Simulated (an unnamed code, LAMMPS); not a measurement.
# Which site? N in place of O in amorphous 84HfO2-16Y2O3 (mol %) (83 atoms)

Aim: make N in place of O at several sites of amorphous 84HfO2-16Y2O3 (mol %) (83 atoms), relax each, and compare their energies.

Program: the unnamed code. Level of theory: Kohn-Sham DFT, PBE, PAW (set soft_2), plane waves. Results are calculated unless marked as measured.

## (1) Set-up

The cell holds 83 atoms: 21 Hf, 8 Y and 54 O. Cell: a = 10.596 Å, b = 10.596 Å, c = 10.596 Å, α = 90.0°, β = 90.0°, γ = 90.0°. 83 atoms (21 Zr, 8 Er, 54 O) placed at random at 5.75 g/cm³, melted at 5000 K for 10 ps at fixed volume with the Morse and Coulomb pair potential with partial charges (Pedone, Malavasi, Menziani, Cormack and Segre, J. Phys. Chem. B 110, 11780 (2006)). Quenched from 5000 K to 300 K at 50 K/ps and fixed volume, held 5 ps, then minimised at fixed cell. Then Zr was replaced by Hf, Er was replaced by Y (the potential has no terms for the new elements, so the cell is a start for a DFT relaxation).

As a file:

```
Hf Y O
1.0
    10.59580    0.00000    0.00000
     0.00000   10.59580    0.00000
     0.00000    0.00000   10.59580
Hf Y O
21 8 54
Direct
  0.17775 0.48742 0.01832
  0.02453 0.41764 0.73321
  0.46376 0.35743 0.41213
  0.84429 0.38014 0.98772
  0.70160 0.39096 0.69448
  0.94704 0.69943 0.16391
  0.88737 0.94054 0.58915
  0.82943 0.86625 0.88216
  0.13623 0.47624 0.38635
  0.17341 0.83606 0.39546
  0.89459 0.63361 0.47648
  0.47079 0.36572 0.08722
  0.67912 0.80174 0.31093
  0.60517 0.72183 0.60394
  0.93744 0.22002 0.45503
  0.19562 0.18461 0.25006
  0.22060 0.14371 0.55908
  0.17531 0.87278 0.04490
  0.63896 0.11055 0.84863
  0.42333 0.66576 0.23218
  0.38126 0.89109 0.72694
  0.64238 0.62918 0.95314
  0.87635 0.04801 0.14403
  0.38214 0.48887 0.69966
  0.59198 0.09303 0.48490
  0.21054 0.18136 0.88446
  0.76139 0.41965 0.25744
  0.51739 0.97621 0.08906
  0.13242 0.72310 0.71802
  0.20703 0.07904 0.07616
  0.49940 0.48086 0.26295
  0.68211 0.75981 0.78887
  0.38024 0.26378 0.24172
  0.16573 0.28586 0.69644
  0.04729 0.55084 0.58217
  0.72241 0.99314 0.99491
  0.04103 0.35032 0.92891
  0.92844 0.40992 0.39379
  0.36347 0.55207 0.07653
  0.82346 0.25065 0.12952
  0.16515 0.39486 0.20189
  0.64403 0.28579 0.37592
  0.58841 0.97349 0.29158
  0.75957 0.80424 0.50114
  0.85832 0.48438 0.81891
  0.26509 0.66749 0.34453
  0.95093 0.81826 0.73624
  0.49554 0.97071 0.86956
  0.83962 0.86008 0.22498
  0.53320 0.71297 0.40586
  0.88651 0.31982 0.62423
  0.24533 0.84079 0.58249
  0.82760 0.71827 0.00602
  0.22423 0.03095 0.38494
  0.34866 0.83844 0.14137
  0.00397 0.14101 0.28147
  0.11067 0.67408 0.04440
  0.78454 0.00533 0.74806
  0.91934 0.50540 0.11471
  0.53142 0.91302 0.59912
  0.43172 0.69618 0.70045
  0.99014 0.93628 0.98456
  0.60869 0.20552 0.67734
  0.74912 0.57289 0.59311
  0.09066 0.85062 0.21912
  0.02691 0.62780 0.32996
  0.78108 0.63031 0.31151
  0.13757 0.27429 0.42939
  0.03171 0.07904 0.57104
  0.75504 0.26783 0.85893
  0.53141 0.19043 0.00755
  0.65991 0.44486 0.06286
  0.58396 0.74024 0.14268
  0.30411 0.45153 0.48864
  0.54322 0.43810 0.57267
  0.80425 0.07556 0.47284
  0.00344 0.80893 0.49315
  0.30945 0.34262 0.96808
  0.17480 0.53420 0.81156
  0.28654 0.06446 0.72537
  0.24115 0.83988 0.86198
  0.56615 0.48005 0.81934
  0.39996 0.19271 0.49768
```

Limits known from the start: The quench rate of 50 K/ps far exceeds what a furnace or splat quench reaches, so expect more defects and frozen-in strain than in a real sample. The starting topology of bonds comes from the classical model, and needn't be the one that DFT or experiment would give. Sampling is at Γ alone, for a cell whose shortest periodic width is 11 Å. Spin–orbit coupling is left out, which matters for the levels of the heavy elements.

## (2) Single point at the start

The forces at the start show how far the geometry lies from a minimum of this functional.

input.yaml reads:

```yaml
crystal:
  lattice:
    - [10.5958, 0.0, 0.0]
    - [0.0, 10.5958, 0.0]
    - [0.0, 0.0, 10.5958]
  atoms:
    - { symbol: Hf, position: [0.17775, 0.48742, 0.01832] }
    - { symbol: Hf, position: [0.02453, 0.41764, 0.73321] }
    - { symbol: Hf, position: [0.46376, 0.35743, 0.41213] }
    - { symbol: Hf, position: [0.84429, 0.38014, 0.98772] }
    - { symbol: Hf, position: [0.7016, 0.39096, 0.69448] }
    - { symbol: Hf, position: [0.94704, 0.69943, 0.16391] }
    - { symbol: Hf, position: [0.88737, 0.94054, 0.58915] }
    - { symbol: Hf, position: [0.82943, 0.86625, 0.88216] }
    - { symbol: Hf, position: [0.13623, 0.47624, 0.38635] }
    - { symbol: Hf, position: [0.17341, 0.83606, 0.39546] }
    - { symbol: Hf, position: [0.89459, 0.63361, 0.47648] }
    - { symbol: Hf, position: [0.47079, 0.36572, 0.08722] }
    - { symbol: Hf, position: [0.67912, 0.80174, 0.31093] }
    - { symbol: Hf, position: [0.60517, 0.72183, 0.60394] }
    - { symbol: Hf, position: [0.93744, 0.22002, 0.45503] }
    - { symbol: Hf, position: [0.19562, 0.18461, 0.25006] }
    - { symbol: Hf, position: [0.2206, 0.14371, 0.55908] }
    - { symbol: Hf, position: [0.17531, 0.87278, 0.0449] }
    - { symbol: Hf, position: [0.63896, 0.11055, 0.84863] }
    - { symbol: Hf, position: [0.42333, 0.66576, 0.23218] }
    - { symbol: Hf, position: [0.38126, 0.89109, 0.72694] }
    - { symbol: "Y", position: [0.64238, 0.62918, 0.95314] }
    - { symbol: "Y", position: [0.87635, 0.04801, 0.14403] }
    - { symbol: "Y", position: [0.38214, 0.48887, 0.69966] }
    - { symbol: "Y", position: [0.59198, 0.09303, 0.4849] }
    - { symbol: "Y", position: [0.21054, 0.18136, 0.88446] }
    - { symbol: "Y", position: [0.76139, 0.41965, 0.25744] }
    - { symbol: "Y", position: [0.51739, 0.97621, 0.08906] }
    - { symbol: "Y", position: [0.13242, 0.7231, 0.71802] }
    - { symbol: O, position: [0.20703, 0.07904, 0.07616] }
    - { symbol: O, position: [0.4994, 0.48086, 0.26295] }
    - { symbol: O, position: [0.68211, 0.75981, 0.78887] }
    - { symbol: O, position: [0.38024, 0.26378, 0.24172] }
    - { symbol: O, position: [0.16573, 0.28586, 0.69644] }
    - { symbol: O, position: [0.04729, 0.55084, 0.58217] }
    - { symbol: O, position: [0.72241, 0.99314, 0.99491] }
    - { symbol: O, position: [0.04103, 0.35032, 0.92891] }
    - { symbol: O, position: [0.92844, 0.40992, 0.39379] }
    - { symbol: O, position: [0.36347, 0.55207, 0.07653] }
    - { symbol: O, position: [0.82346, 0.25065, 0.12952] }
    - { symbol: O, position: [0.16515, 0.39486, 0.20189] }
    - { symbol: O, position: [0.64403, 0.28579, 0.37592] }
    - { symbol: O, position: [0.58841, 0.97349, 0.29158] }
    - { symbol: O, position: [0.75957, 0.80424, 0.50114] }
    - { symbol: O, position: [0.85832, 0.48438, 0.81891] }
    - { symbol: O, position: [0.26509, 0.66749, 0.34453] }
    - { symbol: O, position: [0.95093, 0.81826, 0.73624] }
    - { symbol: O, position: [0.49554, 0.97071, 0.86956] }
    - { symbol: O, position: [0.83962, 0.86008, 0.22498] }
    - { symbol: O, position: [0.5332, 0.71297, 0.40586] }
    - { symbol: O, position: [0.88651, 0.31982, 0.62423] }
    - { symbol: O, position: [0.24533, 0.84079, 0.58249] }
    - { symbol: O, position: [0.8276, 0.71827, 0.00602] }
    - { symbol: O, position: [0.22423, 0.03095, 0.38494] }
    - { symbol: O, position: [0.34866, 0.83844, 0.14137] }
    - { symbol: O, position: [0.00397, 0.14101, 0.28147] }
    - { symbol: O, position: [0.11067, 0.67408, 0.0444] }
    - { symbol: O, position: [0.78454, 0.00533, 0.74806] }
    - { symbol: O, position: [0.91934, 0.5054, 0.11471] }
    - { symbol: O, position: [0.53142, 0.91302, 0.59912] }
    - { symbol: O, position: [0.43172, 0.69618, 0.70045] }
    - { symbol: O, position: [0.99014, 0.93628, 0.98456] }
    - { symbol: O, position: [0.60869, 0.20552, 0.67734] }
    - { symbol: O, position: [0.74912, 0.57289, 0.59311] }
    - { symbol: O, position: [0.09066, 0.85062, 0.21912] }
    - { symbol: O, position: [0.02691, 0.6278, 0.32996] }
    - { symbol: O, position: [0.78108, 0.63031, 0.31151] }
    - { symbol: O, position: [0.13757, 0.27429, 0.42939] }
    - { symbol: O, position: [0.03171, 0.07904, 0.57104] }
    - { symbol: O, position: [0.75504, 0.26783, 0.85893] }
    - { symbol: O, position: [0.53141, 0.19043, 0.00755] }
    - { symbol: O, position: [0.65991, 0.44486, 0.06286] }
    - { symbol: O, position: [0.58396, 0.74024, 0.14268] }
    - { symbol: O, position: [0.30411, 0.45153, 0.48864] }
    - { symbol: O, position: [0.54322, 0.4381, 0.57267] }
    - { symbol: O, position: [0.80425, 0.07556, 0.47284] }
    - { symbol: O, position: [0.00344, 0.80893, 0.49315] }
    - { symbol: O, position: [0.30945, 0.34262, 0.96808] }
    - { symbol: O, position: [0.1748, 0.5342, 0.81156] }
    - { symbol: O, position: [0.28654, 0.06446, 0.72537] }
    - { symbol: O, position: [0.24115, 0.83988, 0.86198] }
    - { symbol: O, position: [0.56615, 0.48005, 0.81934] }
    - { symbol: O, position: [0.39996, 0.19271, 0.49768] }
kpoints:
  mp_grid: { grid: [1, 1, 1] }
hamiltonian:
  xc: pbe
scf:
  occupations: { method: fermi_dirac, width: 0.025 }
output:
  forces: true
```

Command:

```bash
$ dft run input.yaml --threads 4 --pin off --max-ram 8192MiB --backend cpu --events-out ev --progress --plain --runs-dir out
```

Numbers of over 12 decimals in the logs are rounded to 6 here.

What it wrote:

```text
[...]
Pseudopotentials: kind: paw
Pseudopotential: Hf, paw, valence charge 26, recommended cutoff 420 eV (normal), Hf.paw
Pseudopotential: Y, paw, valence charge 11, recommended cutoff 420 eV (normal), Y.paw
Pseudopotential: O, paw, valence charge 6, recommended cutoff 420 eV (normal), O.paw
[... 5 lines on functional and potentials left out ...]
Crystal: 83 atoms, lattice volume = 1189.601 Å³
Basis set: ecut = 420 eV, 23127 PW (Γ), exchange–correlation on 144×144×144 points (8 copies of the dense FFT grid, shifted against one another)
Bands: 562, of which v1, the nominal top of the filled ones, is band 479 counted from 1 (478 counted from 0)
Symmetry: 1 space group operations
Space group: P1 (ITA 1), of the structure as read, at distance tolerance 1.1e-4 Å
k-points: 1
[... 7 lines on functional and potentials left out ...]
Initial density: superposition of atomic densities (neutral atoms: chi_scale 0, normalization atom), corrected by the library's trained network
Initial wavefunctions: pseudopotential atomic-orbital guess
[...]
SCF iter   1: F=—  HF=-391720.790563 eV  |F-HF|=—  |Δ(HF+E_count)|=         —  Δρ=3.42e-3  dr2=1.43e-1  ethr=1.77e-3  ⟨swp⟩=5.0  Hψ=1753  notcnv=0  defer=51
preconditioner: auto → Resta (q_TF=auto, 2.632 Å⁻¹)  ε∞=4.7  [insulator: Δε(μ)=3.444 eV  Ē_g=16.755 eV  σ=0.025 eV  W_gap=1.00  n_scr=364 (ndim 8)  ℏωp=32.3 eV  f_vac=0.118  D(μ)=0.00/eV (n_scr^D=0)  ε∞_Penn≈4.7]
SCF iter   2: F=—  HF=-391720.785807 eV  |F-HF|=—  |Δ(HF+E_count)|=   4.76e-3  Δρ=1.73e-3  dr2=2.87e-2  ethr=1.49e-5  ⟨swp⟩=2.0  Hψ=1016  notcnv=0  defer=77
SCF iter   3: F=—  HF=-391720.787953 eV  |F-HF|=—  |Δ(HF+E_count)|=   2.15e-3  Δρ=7.67e-4  dr2=9.23e-3  ethr=3.00e-6  ⟨swp⟩=2.0  Hψ=803  notcnv=0  defer=70
automatic band count: iteration 3 solves 555 bands in place of 562: the levels show a gap, and the empty bands left out lie too high to hold charge; the band table lists the bands solved (type scf.n_extra_bands for more)
SCF iter   4: F=—  HF=-391720.789248 eV  |F-HF|=—  |Δ(HF+E_count)|=   1.30e-3  Δρ=2.05e-4  dr2=7.44e-4  ethr=9.63e-7  ⟨swp⟩=2.0  Hψ=870  notcnv=0  defer=70
SCF iter   5: F=—  HF=-391720.789611 eV  |F-HF|=—  |Δ(HF+E_count)|=   3.63e-4  Δρ=1.32e-4  dr2=2.43e-4  ethr=7.76e-8  ⟨swp⟩=2.0  Hψ=964  notcnv=0  defer=70
[...]
SCF iter  10: F=—  HF=-391720.792148 eV  |F-HF|=—  |Δ(HF+E_count)|=   3.60e-7  Δρ=3.93e-6  dr2=1.71e-7  ethr=1.04e-11  ⟨swp⟩=4.0  Hψ=1826  notcnv=0
SCF iter  11: F=-391720.792148 eV  HF=-391720.792148 eV  |F-HF|=2.10e-9  |Δ(HF+E_count)|=    0.00e0  Δρ=1.35e-6  dr2=2.22e-8  ethr=1.04e-11  ⟨swp⟩=4.0  Hψ=1809  notcnv=0
SCF 1 converged in 11 iterations: F = -391720.792148 eV  dr2 = 2.22e-8
[...]
SCF converged after 11 iterations
Free energy (F): -391720.792148 eV
Harris-Foulkes:  -391720.792148 eV  (|F-HF|=2.10e-9)
Internal energy: -391720.792148 eV  (E = F + TS)
E sigma→0 (E₀):  -391720.792148 eV
Fermi energy:    11.930082 eV
--- Per-component energies (eV) ---
[...]
Σ components = -391720.792148   (vs F -391720.792148, Δ=0.00e0)
--- Forces (eV/Å), atoms counted from 1 ---
  atom   1  Hf    -0.28172511     0.33855125     0.79353616
  atom   2  Hf    -0.96159450    -0.41364698    -0.09548430
  atom   3  Hf     0.16014229     0.64325306     0.16679790
  atom   4  Hf     0.71118559    -0.99680779    -0.02739703
[...]
atom  83  O     -0.03274433    -0.00757601    -0.08490330
  max |Σ_I F_I| component: 5.29e-5 eV/Å
```

It took 13 s on 4 threads of INTEL XEON PLATINUM 8581C at 2.10GHz (Emerald Rapids), shared host; peak memory 2 GiB; 48 s of CPU time.

The r.m.s. force at the start is 0.36 eV/Å.

## (3) Relaxation

The atoms are relaxed in the fixed cell, aiming at the force tolerance of the input.

input.yaml reads:

```yaml
crystal:
  lattice:
    - [10.5958, 0.0, 0.0]
    - [0.0, 10.5958, 0.0]
    - [0.0, 0.0, 10.5958]
  atoms:
    [... the 83 atom lines of step 2 ...]
kpoints:
  mp_grid: { grid: [1, 1, 1] }
hamiltonian:
  xc: pbe
scf:
  occupations: { method: fermi_dirac, width: 0.025 }
output:
  forces: true
relax:
  f_tol: 0.05
  max_steps: 150
```

What it wrote:

```text
[...]
Crystal: 83 atoms, lattice volume = 1189.601 Å³
Basis set: ecut = 420 eV, 23127 PW (Γ), exchange–correlation on 144×144×144 points (8 copies of the dense FFT grid, shifted against one another)
Bands: 575, of which v1, the nominal top of the filled ones, is band 479 counted from 1 (478 counted from 0)
Symmetry: 1 space group operations
[...]
k-points: 1
[...]
SCF iter   1: F=—  HF=-391720.789869 eV  |F-HF|=—  |Δ(HF+E_count)|=         —  Δρ=3.42e-3  dr2=1.43e-1  ethr=1.77e-3  ⟨swp⟩=5.0  Hψ=1800  notcnv=0  defer=61
[...]
SCF iter   5: F=—  HF=-391720.792024 eV  |F-HF|=—  |Δ(HF+E_count)|=   3.54e-4  Δρ=1.31e-4  dr2=2.37e-4  ethr=7.58e-8  ⟨swp⟩=2.0  Hψ=1053  notcnv=0  defer=90
SCF iter   6: F=-391720.792135 eV  HF=-391720.792099 eV  |F-HF|=3.53e-5  |Δ(HF+E_count)|=   7.52e-5  Δρ=4.30e-5  dr2=3.03e-5  ethr=6.52e-9  ⟨swp⟩=2.0  Hψ=2022  notcnv=0
SCF 1 converged in 6 iterations: F = -391720.792135 eV  dr2 = 3.03e-5
[...]
relax step   1: F+E_penalty+E_count = -391720.79213482 eV  Δ(F+E_penalty+E_count) = +0.000e0 eV  max|allowed force component| = 1.236e0 eV/Å  Δτ_max = 0.0000 Å  (6 SCF iters, dr2 threshold 6.25e-5 eV, accepted)
[...]
relax step   2: F+E_penalty+E_count = -391721.37141915 eV  Δ(F+E_penalty+E_count) = -5.793e-1 eV  max|allowed force component| = 1.505e0 eV/Å  Δτ_max = 0.1887 Å  (7 SCF iters, dr2 threshold 9.55e-5 eV, accepted)
[...]
relax step   3: F+E_penalty+E_count = -391721.92165659 eV  Δ(F+E_penalty+E_count) = -5.502e-1 eV  max|allowed force component| = 5.004e-1 eV/Å  Δτ_max = 0.0692 Å  (6 SCF iters, dr2 threshold 1.00e-4 eV, accepted)
relax step   4: F+E_penalty+E_count = -391722.36404803 eV  Δ(F+E_penalty+E_count) = -4.424e-1 eV  max|allowed force component| = 2.759e-1 eV/Å  Δτ_max = 0.2000 Å  (7 SCF iters, dr2 threshold 2.77e-5 eV, accepted)
relax step   5: F+E_penalty+E_count = -391722.50239014 eV  Δ(F+E_penalty+E_count) = -1.383e-1 eV  max|allowed force component| = 1.946e-1 eV/Å  Δτ_max = 0.2000 Å  (8 SCF iters, dr2 threshold 8.42e-6 eV, accepted)
relax step   6: F+E_penalty+E_count = -391722.58468193 eV  Δ(F+E_penalty+E_count) = -8.229e-2 eV  max|allowed force component| = 2.150e-1 eV/Å  Δτ_max = 0.2000 Å  (7 SCF iters, dr2 threshold 1.15e-5 eV, accepted)
relax step   7: F+E_penalty+E_count = -391722.59470396 eV  Δ(F+E_penalty+E_count) = -1.002e-2 eV  max|allowed force component| = 4.454e-1 eV/Å  Δτ_max = 0.1951 Å  (7 SCF iters, dr2 threshold 2.30e-5 eV, accepted)
relax step   8: F+E_penalty+E_count = -391722.69670881 eV  Δ(F+E_penalty+E_count) = -1.020e-1 eV  max|allowed force component| = 1.370e-1 eV/Å  Δτ_max = 0.2000 Å  (6 SCF iters, dr2 threshold 1.00e-4 eV, accepted)
relax step   9: F+E_penalty+E_count = -391722.80827377 eV  Δ(F+E_penalty+E_count) = -1.116e-1 eV  max|allowed force component| = 2.055e-1 eV/Å  Δτ_max = 0.2000 Å  (10 SCF iters, accepted)
relax step  10: F+E_penalty+E_count = -391722.86991115 eV  Δ(F+E_penalty+E_count) = -6.164e-2 eV  max|allowed force component| = 4.123e-1 eV/Å  Δτ_max = 0.1967 Å  (8 SCF iters, dr2 threshold 4.00e-6 eV, accepted)
relax step  11: F+E_penalty+E_count = -391722.93495433 eV  Δ(F+E_penalty+E_count) = -6.504e-2 eV  max|allowed force component| = 3.833e-1 eV/Å  Δτ_max = 0.1487 Å  (6 SCF iters, dr2 threshold 1.00e-4 eV, accepted)
relax step  12: F+E_penalty+E_count = -391723.09899571 eV  Δ(F+E_penalty+E_count) = -1.640e-1 eV  max|allowed force component| = 1.334e-1 eV/Å  Δτ_max = 0.2000 Å  (6 SCF iters, dr2 threshold 1.00e-4 eV, accepted)
relax step  13: F+E_penalty+E_count = -391723.15901129 eV  Δ(F+E_penalty+E_count) = -6.002e-2 eV  max|allowed force component| = 1.230e-1 eV/Å  Δτ_max = 0.2000 Å  (11 SCF iters, accepted)
relax step  14: F+E_penalty+E_count = -391723.14621252 eV  Δ(F+E_penalty+E_count) = +1.280e-2 eV  max|allowed force component| = 4.354e-1 eV/Å  Δτ_max = 0.1422 Å  (9 SCF iters, rejected (line search))
relax step  15: F+E_penalty+E_count = -391723.17656808 eV  Δ(F+E_penalty+E_count) = -1.756e-2 eV  max|allowed force component| = 5.877e-2 eV/Å  Δτ_max = 0.0711 Å  (9 SCF iters, accepted)
[...]
relax step  16: F+E_penalty+E_count = -391723.17840014 eV  Δ(F+E_penalty+E_count) = -1.832e-3 eV  max|allowed force component| = 3.920e-2 eV/Å  Δτ_max = 0.0906 Å  (9 SCF iters, accepted)
SCF converged after 9 iterations
Free energy (F): -391723.178400 eV
[...]
Internal energy: -391723.178400 eV  (E = F + TS)
E sigma→0 (E₀):  -391723.178400 eV
Fermi energy:    11.896707 eV
[...]
Σ components = -391723.178400   (vs F -391723.178400, Δ=0.00e0)
--- Forces (eV/Å), atoms counted from 1 ---
  atom   1  Hf     0.01142096    -0.00659798    -0.00562289
  atom   2  Hf     0.01444432     0.00833392     0.00501429
  atom   3  Hf    -0.01147747     0.01251899    -0.00286118
  atom   4  Hf     0.00250953    -0.02005482     0.02902356
[...]
atom  83  O     -0.00407856    -0.00161253     0.00479042
  max |Σ_I F_I| component: 1.13e-4 eV/Å
--- Relaxed structure (16 steps of the walk, 15 accepted, 0 SCFs on fresh bases) ---
  F+E_penalty+E_count = -391723.17840014 eV   max|allowed force component| = 3.920e-2 eV/Å
  atoms:
    - { symbol: Hf, position: [0.186645, 0.500151, 0.015984] }
    - { symbol: Hf, position: [0.033202, 0.417169, 0.732771] }
    - { symbol: Hf, position: [0.447933, 0.348828, 0.413522] }
    - { symbol: Hf, position: [0.873350, 0.349084, 0.999730] }
[...]
- { symbol: O, position: [0.398563, 0.178373, 0.493186] }
```

Elapsed: 2.6 min, on 4 threads; peak memory 2 GiB; 9.6 min of CPU time.

The relaxation converged after 16 steps, 2.39 eV below its start, with a largest force component of 0.039 eV/Å.

(Continued in part 2 of 3.)

[Logs are printed without paths, hosts, clocks, repeated set-up lines and the standing remarks that a program may print on its own settings, such as how far it seeks lower states.]

[Hosts, paths, dates, database ids (printed as entryN), source tags and the programs' standing remarks are cut or masked in the printed files.]
